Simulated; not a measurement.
## BaZrO3 (Pm-3m): largest Born charge in size, a third of the trace against volume, fitted and tested on a withheld row

System: BaZrO3 (Pm-3m), 3 O, 1 Zr and 1 Ba in the cell. From the study “BaZrO3 (Pm-3m): zone-centre modes under pressure”.

Method: DFT LDA, scalar-relativistic, plane waves, PAW; PAW set soft_1. Settings shared by all rows: cutoff 420 eV. Spin-orbit coupling is left out, which can matter for the heavy elements here. The PAW files were made for PBE; the program adapts parts of them to the functional of the run, but their partial waves stay those of PBE, an approximation that was not tested in this session. Only the zone centre was solved, so an instability at another wavevector cannot show here.

Each row is one cell with its response, relaxed at fixed volume as far as symmetry leaves anything free; energies are extrapolated to zero smearing, and E0 is that at rest; shape and atoms are relaxed in each cell where symmetry leaves them free.

Computed values, one withheld:

| volume (Å³/atom) | largest Born charge in size, a third of the trace (e) |
| --- | --- |
| 12.842 | 6.1381 |
| 13.128 | 6.1265 |
| 13.413 | 6.1170 |
| 13.698 | 6.1095 |
| 13.984 | 6.1039 |
| 14.126 | 6.1018 |
| 14.269 | ? |
| 14.554 | 6.0980 |
| 14.84 | 6.0974 |
| 15.125 | 6.0984 |

Q: Choose a law, fit it, and give the withheld largest Born charge in size, a third of the trace (volume = 14.269 Å³/atom).

**Law.** No simple law fixes how Z* follows the volume; over a few percent its logarithm is smooth, so a cubic in u = ln(V/14.126) is fitted. In symbols, ln Z* = c0 + c1 u + c2 u² + c3 u³, with largest Born charge in size, a third of the trace in e.

**Fit.** Least squares on 9 rows gives c0 = 1.8086, c1 = -0.030278, c2 = 0.325299 and c3 = -0.089618.

| volume (Å³/atom) | ln Z* | computed | fit | computed − fit |
| --- | --- | --- | --- | --- |
| 12.842 | 1.8145 | 6.1381 | 6.13811 | -0.00001 |
| 13.128 | 1.8126 | 6.1265 | 6.12636 | 0.00014 |
| 13.413 | 1.8111 | 6.1170 | 6.11689 | 0.00011 |
| 13.698 | 1.8098 | 6.1095 | 6.10948 | 0.00002 |
| 13.984 | 1.8089 | 6.1039 | 6.10397 | -0.00007 |
| 14.126 | 1.8086 | 6.1018 | 6.10190 | -0.00010 |
| 14.554 | 1.8080 | 6.0980 | 6.09814 | -0.00014 |
| 14.84 | 1.8079 | 6.0974 | 6.09755 | -0.00015 |
| 15.125 | 1.8080 | 6.0984 | 6.09837 | 0.00003 |

At u = 0 the slope d ln Z* / d ln V is -0.0303, so Z* falls as the cell expands.

**Prediction.** At volume = 14.269 Å³/atom, the fit gives ln Z* = 1.8083, so the law predicts 6.10024 e. The computed value is 6.1001 e, 0.00014 below the prediction (under 0.1 % of it). The row lies between fitted rows, so this is an interpolation.

Measured cost of this study's runs, whether or not they are used above (LDA, BaZrO3, 5 atoms, cutoff 420 eV), all on 8 threads of Intel Xeon at 2.60GHz (Ice Lake), shared host:

| run | k-mesh | runs | wall time |
| --- | --- | --- | --- |
| cell relaxation | 6×6×6 | 1 | 2.9 s |
| cell relaxation | 8×8×8 | 1 | 1.2 s |
| DFPT phonons and Raman tensors | 8×8×8 | 1 | 54 s |
| SCF | 8×8×8 | 9 | 0.62 to 0.7 s each |
| DFPT phonons | 8×8×8 | 9 | 22 to 26 s each |

[Hosts, paths, dates, database ids (printed as entryN), source tags and the programs' standing remarks are cut or masked in the printed files.]
